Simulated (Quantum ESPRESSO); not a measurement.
Records of electronic-structure calculations.

```json
{"subject": "CaO (Lime): zone-centre phonons", "lattice_ang": [[-2.3552, 0.0, 2.3552], [0.0, 2.3552, 2.3552], [-2.3552, 2.3552, 0.0]], "atoms": [["Ca", 0.0, 0.0, 0.0], ["O", 0.5, 0.5, 0.5]], "method": "DFT LDA, scalar-relativistic, plane waves, GBRV ultrasoft pseudopotentials", "program": "Quantum ESPRESSO 7.5", "settings_of_one_run": "cutoff 55 Ry, 8×8×8 k-mesh, fixed occupations, response threshold 1.00e-18, field response on, q point (0, 0, 0)", "notes": "These are harmonic frequencies at zero temperature: anharmonic shifts and linewidths and thermal expansion are left out.", "results": {"space_group_after_relaxation": "Fm-3m", "volume_per_atom": "13.1 Å³", "gap_on_the_k_mesh": "3.45 eV", "highest_optical_zone_centre_mode_no_lo_to_term": "291.6 cm⁻¹", "highest_mode_moved_by_the_lo_to_term": "569.8 cm⁻¹", "mean_high_frequency_dielectric_constant": "3.88", "largest_born_charge_in_size_third_of_the_trace": "2.38 e", "mean_static_dielectric_constant": "14.8", "imaginary_optical_modes_at_the_zone_centre_no_q_mesh_in_this_session": "none"}}
```

Measured cost of this study's runs, whether or not they are used above (LDA, CaO, 2 atoms), on shared hosts:

| program | run | k-mesh | cutoff | hardware | runs | wall time |
| --- | --- | --- | --- | --- | --- | --- |
| Quantum ESPRESSO's pw.x | SCF | 6×6×6 | 55 Ry | 4 MPI ranks of Arm Neoverse V2 | 1 | 2 s |
| Quantum ESPRESSO's pw.x | cell relaxation | 8×8×8 | 66 Ry | 4 MPI ranks of Arm Neoverse V2 | 1 | 21 s |
| Quantum ESPRESSO's pw.x | SCF | 8×8×8 | 55 Ry | 4 MPI ranks of Arm Neoverse V2 | 5 | 3.3 to 3.7 s each |
| Quantum ESPRESSO's ph.x | phonons by linear response | 8×8×8 | 55 Ry | 4 MPI ranks of Arm Neoverse V2 | 5 | 38 to 43 s each |
| Quantum ESPRESSO's dynmat.x | zone-centre modes, IR and Raman | 8×8×8 | 55 Ry | 1 thread of Arm Neoverse V2 | 2 | 0.45 s each |

Each time is that of one step. Some steps read the files of earlier runs, which need not all be listed here.

[Host names and launcher messages were left out of these logs when they were recorded.]

[Logs are printed without paths, hosts, clocks, repeated set-up lines and the standing remarks that a program may print on its own settings, such as how far it seeks lower states.]

[Hosts, paths, dates, database ids (printed as entryN), source tags and the programs' standing remarks are cut or masked in the printed files.]
